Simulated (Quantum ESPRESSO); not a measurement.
## EuMoO3: parallel and opposed starts

Does EuMoO3 prefer parallel or opposed moments, or none?

Method: PBE with U = 6 eV on Eu f and U = 2 eV on Mo d (atomic projectors); plane waves with SSSP 1.3 efficiency PBE potentials, no spin-orbit coupling, in Quantum ESPRESSO 7.5.

## (1) The structure

It takes space group Pm-3m (No. 221, cubic). Conventional cell: a = 4.100 Å, b = 4.100 Å, c = 4.100 Å, α = 90.00°, β = 90.00°, γ = 90.00°. Nearest to Eu lie 12 O at 2.90 Å. Nearest to Mo lie 6 O at 2.05 Å. Nearest to O lie 2 Mo at 2.05 Å and 4 Eu at 2.90 Å. Farther neighbours and most contacts between anions are not listed.

The cell comes from Materials Project 2023-11-01, a database of computed structures, and need not be the stable phase.

## (2) Run 1 (ferro ++)

The signs are those of the starting moments on the seeded atoms, the atoms that are given a moment.

ASE passes magmoms on as starting_magnetization. pw.x reads values of 1 or more as Bohr magnetons; where all are smaller, it reads them as fractions of the valence charge.

pw.py

```python
from ase import Atoms
from ase.calculators.espresso import Espresso, EspressoProfile

atoms = Atoms(['Eu', 'Mo', 'O', 'O', 'O'],
    cell=[[4.100221, 0.0, 0.0],
         [0.0, 4.100221, 0.0],
         [0.0, 0.0, 4.100221]],
    scaled_positions=[[0.0, 0.0, 0.0],
         [0.5, 0.5, 0.5],
         [0.5, 0.5, 0.0],
         [0.5, 0.0, 0.5],
         [0.0, 0.5, 0.5]],
    pbc=True,
    magmoms=[7.0, 2.0, 0.0, 0.0, 0.0])
input_data = {
    'control': {'calculation': 'scf', 'prefix': 'pwscf', 'outdir': './tmp', 'disk_io': 'nowf'},
    'system': {'ecutwfc': 60.0, 'ecutrho': 440.0, 'nbnd': 38, 'occupations': 'smearing', 'smearing': 'fd', 'degauss': 0.00734986, 'nspin': 2},
    'electrons': {'conv_thr': 1e-08, 'electron_maxstep': 150, 'mixing_beta': 0.3},
}
atoms.calc = Espresso(
    profile=EspressoProfile(command='mpirun -n 2 pw.x -nk 2', pseudo_dir='pseudo'),
    pseudopotentials={'O': 'O.pbe-n-kjpaw_psl.0.1.UPF', 'Eu': 'Eu.paw.z_17.atompaw.wentzcovitch.v1.2.upf', 'Mo': 'Mo_ONCV_PBE-1.0.oncvpsp.upf'},
    input_data=input_data,
    kpts=(6, 6, 6),
    koffset=(0, 0, 0),
    additional_cards=['HUBBARD {atomic}', 'U Eu-4f 6.0000', 'U Mo-4d 2.0000'])
energy = atoms.get_potential_energy(force_consistent=True)
print(f'free energy: {energy:.6f} eV')
print('site moments (muB):', atoms.get_magnetic_moments().round(3))
```

espresso.pwi

```
&CONTROL
   calculation      = 'scf'
   outdir           = './tmp'
   prefix           = 'pwscf'
   disk_io          = 'nowf'
   pseudo_dir       = 'pseudo'
/
&SYSTEM
   nbnd             = 38
   ecutwfc          = 60.0
   ecutrho          = 440.0
   occupations      = 'smearing'
   degauss          = 0.00734986
   smearing         = 'fd'
   nspin            = 2
   starting_magnetization(1) = 7.0
   starting_magnetization(2) = 2.0
   starting_magnetization(3) = 0.0
   ntyp             = 3
   nat              = 5
   ibrav            = 0
/
&ELECTRONS
   electron_maxstep = 150
   conv_thr         = 1e-08
   mixing_beta      = 0.3
/
&IONS
/
&CELL
/
&FCP
/
&RISM
/
ATOMIC_SPECIES
Eu  151.964 Eu.paw.z_17.atompaw.wentzcovitch.v1.2.upf
Mo  95.95 Mo_ONCV_PBE-1.0.oncvpsp.upf
O  15.999 O.pbe-n-kjpaw_psl.0.1.UPF

K_POINTS automatic
6 6 6  0 0 0

CELL_PARAMETERS angstrom
4.10022100000000 0.00000000000000 0.00000000000000
0.00000000000000 4.10022100000000 0.00000000000000
0.00000000000000 0.00000000000000 4.10022100000000

ATOMIC_POSITIONS angstrom
Eu  0.0000000000 0.0000000000 0.0000000000  
Mo  2.0501105000 2.0501105000 2.0501105000  
O  2.0501105000 2.0501105000 0.0000000000  
O  2.0501105000 0.0000000000 2.0501105000  
O  0.0000000000 2.0501105000 2.0501105000  

HUBBARD {atomic}
U Eu-4f 6.0000
U Mo-4d 2.0000
```

On the command line:

```bash
$ OMP_NUM_THREADS=1 python3 pw.py > pw.log
```

The log of the run:

```text
AssertionError: ((2, 0), 20)
(pw.x finished, but the reader of ASE stopped at the Hubbard occupations in its output; the numbers below come from pw.x itself.)

--- espresso.pwo ---
Program PWSCF v.7.5 starts

Warning: card &CELL ignored
Warning: card &FCP ignored
Warning: card &RISM ignored

     file Eu.paw.z_17.atompaw.wentzcovitch.v1.2.upf: wavefunction(s)  6S 0P 5D 0D 4F 0F renormalized
     file O.pbe-n-kjpaw_psl.0.1.UPF: wavefunction(s)  2P renormalized
     Message from routine setup:
     using ibrav=0 with symmetry is DISCOURAGED, use correct ibrav instead

     K-points division:     npool     =       2
     Subspace diagonalization in iterative solution of the eigenvalue problem:

     G-vector sticks info
     --------------------
     sticks:   dense  smooth     PW     G-vecs:    dense   smooth      PW
     Sum        2093    1137    341                72599    29039    4729

     Using Slab Decomposition

     bravais-lattice index     =            0
     lattice parameter (alat)  =       7.7483  a.u.
     unit-cell volume          =     465.1772 (a.u.)^3
     number of atoms/cell      =            5
     number of atomic types    =            3
     number of electrons       =        49.00
     number of Kohn-Sham states=           38
     kinetic-energy cutoff     =      60.0000  Ry
     charge density cutoff     =     440.0000  Ry
     scf convergence threshold =      1.0E-08
     mixing beta               =       0.3000
     number of iterations used =            8  plain     mixing
     Exchange-correlation= SLA  PW   PBX  PBC
                           (   1   4   3   4   0   0   0)
     Hubbard projectors: atomic
     Hubbard parameters of DFT+U (Dudarev formulation) in eV:
     U(Eu-4f) =  6.0000
     U(Mo-4d) =  2.0000

     Internal variables: lda_plus_u =T, lda_plus_u_kind = 0

     Internal variables: orbital_resolved =F, hub_pot_fix =F, apply_U = F

     celldm(1)=   7.748295  celldm(2)=   0.000000  celldm(3)=   0.000000
     celldm(4)=   0.000000  celldm(5)=   0.000000  celldm(6)=   0.000000

     crystal axes: (cart. coord. in units of alat)
               a(1) = (   1.000000   0.000000   0.000000 )
               a(2) = (   0.000000   1.000000   0.000000 )
               a(3) = (   0.000000   0.000000   1.000000 )

     reciprocal axes: (cart. coord. in units 2 pi/alat)
               b(1) = (  1.000000  0.000000  0.000000 )
               b(2) = (  0.000000  1.000000  0.000000 )
               b(3) = (  0.000000  0.000000  1.000000 )

     PseudoPot. # 1 for Eu read from file:
     Eu.paw.z_17.atompaw.wentzcovitch.v1.2.upf
     Pseudo is Projector augmented-wave + core cor, Zval = 17.0
     Generated using ATOMPAW code
     Shape of augmentation charge: BESSEL
     Using radial grid of 1109 points,  8 beta functions with:
                l(1) =   0
                l(2) =   0
                l(3) =   1
                l(4) =   1
                l(5) =   2
                l(6) =   2
                l(7) =   3
                l(8) =   3
     Q(r) pseudized with 0 coefficients

     PseudoPot. # 2 for Mo read from file:
     Mo_ONCV_PBE-1.0.oncvpsp.upf
     Pseudo is Norm-conserving, Zval = 14.0
     Generated using ONCVPSP code by D. R. Hamann
     Using radial grid of 1526 points,  6 beta functions with:
                l(1) =   0
                l(2) =   0
                l(3) =   1
                l(4) =   1
                l(5) =   2
                l(6) =   2

     PseudoPot. # 3 for O  read from file:
     O.pbe-n-kjpaw_psl.0.1.UPF
     Pseudo is Projector augmented-wave + core cor, Zval =  6.0
     Generated using "atomic" code by A. Dal Corso  v.5.0.99 svn rev. 10869
     Shape of augmentation charge: BESSEL
     Using radial grid of 1095 points,  4 beta functions with:
                l(1) =   0
                l(2) =   0
                l(3) =   1
                l(4) =   1
     Q(r) pseudized with 0 coefficients

     atomic species   valence    mass     pseudopotential
     Eu               17.00   151.96400     Eu( 1.00)
     Mo               14.00    95.95000     Mo( 1.00)
     O                 6.00    15.99900     O ( 1.00)

     Starting magnetic structure
     atomic species   magnetization
     Eu              0.412
     Mo              0.143
     O               0.000

     48 Sym. Ops., with inversion, found

   Cartesian axes

     site n.     atom                  positions (alat units)
         1        Eu     tau(   1) = (   0.0000000   0.0000000   0.0000000  )
         2        Mo     tau(   2) = (   0.5000000   0.5000000   0.5000000  )
         3        O      tau(   3) = (   0.5000000   0.5000000   0.0000000  )
         4        O      tau(   4) = (   0.5000000   0.0000000   0.5000000  )
         5        O      tau(   5) = (   0.0000000   0.5000000   0.5000000  )

     number of k points=    20  Fermi-Dirac smearing, width (Ry)=  0.0073
                       cart. coord. in units 2pi/alat
        k(    1) = (   0.0000000   0.0000000   0.0000000), wk =   0.0046296
        k(    2) = (   0.0000000   0.0000000   0.1666667), wk =   0.0277778
        k(    3) = (   0.0000000   0.0000000   0.3333333), wk =   0.0277778
        k(    4) = (   0.0000000   0.0000000  -0.5000000), wk =   0.0138889
        k(    5) = (   0.0000000   0.1666667   0.1666667), wk =   0.0555556
        [... 15 further k-points ...]

     Dense  grid:    72599 G-vectors     FFT dimensions: (  54,  54,  54)

     Smooth grid:    29039 G-vectors     FFT dimensions: (  40,  40,  40)

     Generating pointlists ...
     new r_m :   0.2917 (alat units)  2.2600 (a.u.) for type    1
     new r_m :   0.2062 (alat units)  1.5981 (a.u.) for type    2
     new r_m :   0.2062 (alat units)  1.5981 (a.u.) for type    3

     Initial potential from superposition of free atoms

     starting charge      48.9943, renormalised to      49.0000

     STARTING HUBBARD OCCUPATIONS:

     =================== HUBBARD OCCUPATIONS ===================
     ------------------------ ATOM    1 ------------------------
     Tr[ns(  1)] (up, down, total) =   6.00000  0.00000  6.00000
     Atomic magnetic moment for atom   1 =   6.00000
     [... lines left out ...]
     ------------------------ ATOM    2 ------------------------
     Tr[ns(  2)] (up, down, total) =   4.00000  0.00000  4.00000
     Atomic magnetic moment for atom   2 =   4.00000
     [... lines left out ...]
     Number of occupied Hubbard levels =   10.0000

     Atomic wfc used for Hubbard projectors are NOT orthogonalized

     Starting wfcs are   54 randomized atomic wfcs
     Checking if some PAW data can be deallocated...

     Self-consistent Calculation

     iteration #  1     ecut=    60.00 Ry     beta= 0.30
     Davidson diagonalization with overlap
     ethr =  1.00E-02,  avg # of iterations =  2.0

     =================== HUBBARD OCCUPATIONS ===================
     ------------------------ ATOM    1 ------------------------
     Tr[ns(  1)] (up, down, total) =   7.00203  0.01339  7.01542
     Atomic magnetic moment for atom   1 =   6.98864
     [... lines left out ...]
     ------------------------ ATOM    2 ------------------------
     Tr[ns(  2)] (up, down, total) =   3.23861  1.36972  4.60832
     Atomic magnetic moment for atom   2 =   1.86889
     [... lines left out ...]
     Number of occupied Hubbard levels =   11.6237

     total energy              =    -904.45296187 Ry
     estimated scf accuracy    <       1.72205458 Ry

     total magnetization       =     9.00 Bohr mag/cell
     absolute magnetization    =     9.23 Bohr mag/cell

     iteration #  2     ecut=    60.00 Ry     beta= 0.30
     Davidson diagonalization with overlap
     ethr =  3.51E-03,  avg # of iterations =  2.0

     total energy              =    -904.81840856 Ry
     estimated scf accuracy    <       0.19425987 Ry

     total magnetization       =     8.78 Bohr mag/cell
     absolute magnetization    =     8.92 Bohr mag/cell

     iteration #  3     ecut=    60.00 Ry     beta= 0.30
     Davidson diagonalization with overlap
     ethr =  3.96E-04,  avg # of iterations =  2.6

     total energy              =    -904.88089553 Ry
     estimated scf accuracy    <       0.06688837 Ry

     total magnetization       =     8.82 Bohr mag/cell
     absolute magnetization    =     8.93 Bohr mag/cell

     [... further iterations left out ...]

     iteration # 12     ecut=    60.00 Ry     beta= 0.30
     Davidson diagonalization with overlap
     ethr =  1.76E-09,  avg # of iterations =  2.1

     total energy              =    -904.89818033 Ry
     estimated scf accuracy    <       0.00000062 Ry

     total magnetization       =     8.88 Bohr mag/cell
     absolute magnetization    =     8.94 Bohr mag/cell

     iteration # 13     ecut=    60.00 Ry     beta= 0.30
     Davidson diagonalization with overlap
     ethr =  1.27E-09,  avg # of iterations =  2.2

     total energy              =    -904.89818055 Ry
     estimated scf accuracy    <       0.00000003 Ry

     total magnetization       =     8.89 Bohr mag/cell
     absolute magnetization    =     8.94 Bohr mag/cell

     iteration # 14     ecut=    60.00 Ry     beta= 0.30
     Davidson diagonalization with overlap
     ethr =  6.43E-11,  avg # of iterations =  3.4

     total energy              =    -904.89818052 Ry
     estimated scf accuracy    <       0.00000011 Ry

     total magnetization       =     8.89 Bohr mag/cell
     absolute magnetization    =     8.94 Bohr mag/cell

     iteration # 15     ecut=    60.00 Ry     beta= 0.30
     Davidson diagonalization with overlap
     ethr =  6.43E-11,  avg # of iterations =  2.6

     Magnetic moment per site  (integrated on atomic sphere of radius R)
     atom   1 (R=0.292)  charge= 14.4946  magn=  6.8708
     atom   2 (R=0.206)  charge=  9.3348  magn=  1.0790
     atom   3 (R=0.206)  charge=  5.5998  magn=  0.0138
     atom   4 (R=0.206)  charge=  5.5998  magn=  0.0138
     atom   5 (R=0.206)  charge=  5.5998  magn=  0.0138

     End of self-consistent calculation

     =================== HUBBARD OCCUPATIONS ===================
     ------------------------ ATOM    1 ------------------------
     Tr[ns(  1)] (up, down, total) =   6.95604  0.01556  6.97159
     Atomic magnetic moment for atom   1 =   6.94048
     [... lines left out ...]
     ------------------------ ATOM    2 ------------------------
     Tr[ns(  2)] (up, down, total) =   3.59038  2.01176  5.60214
     Atomic magnetic moment for atom   2 =   1.57861
     [... lines left out ...]
     Number of occupied Hubbard levels =   12.5737

     [... lines left out ...]
     the Fermi energy is    13.2784 ev

!    total energy              =    -904.89818055 Ry
     estimated scf accuracy    <          4.4E-10 Ry
     smearing contrib. (-TS)   =      -0.00502530 Ry
     internal energy E=F+TS    =    -904.89315525 Ry

     The total energy is F=E-TS. E is the sum of the following terms:
     one-electron contribution =    -119.83135627 Ry
     hartree contribution      =      94.22407818 Ry
     xc contribution           =     -59.38908367 Ry
     ewald contribution        =    -334.90164272 Ry
     Hubbard energy            =       0.16512464 Ry
     one-center paw contrib.   =    -485.16027541 Ry

     total magnetization       =     8.89 Bohr mag/cell
     absolute magnetization    =     8.94 Bohr mag/cell

     convergence has been achieved in  15 iterations

=------------------------------------------------------------------------------=
   JOB DONE.
=------------------------------------------------------------------------------=
```

Run time: 96 s. Hardware: 2 MPI ranks of Arm Neoverse V2, shared host; peak memory 1.1 GiB.

Spin moment in the atom's sphere by atom:

| atom | spin moment in the atom's sphere (μB) |
| --- | --- |
| Eu1 | 6.87 |
| Mo2 | 1.08 |
| O3 | 0.01 |
| O4 | 0.01 |
| O5 | 0.01 |

Numbers from this step:

- smearing term TS: 0.06837 eV
- magnetization: 8.886 μB
- absolute magnetization: 8.941 μB
- final state: ferromagnetic

[end of part 1 of 3]

[Logs and program files are shortened in this print: banners, set-up blocks, solver, clock and traceback lines can be left out without a mark of their own.]

[Logs are printed without paths, hosts, clocks, repeated set-up lines and the standing remarks that a program may print on its own settings, such as how far it seeks lower states.]

[Hosts, paths, dates, database ids (printed as entryN), source tags and the programs' standing remarks are cut or masked in the printed files.]

[Where a cell is said to come from a database of computed structures, the database is the Materials Project.]
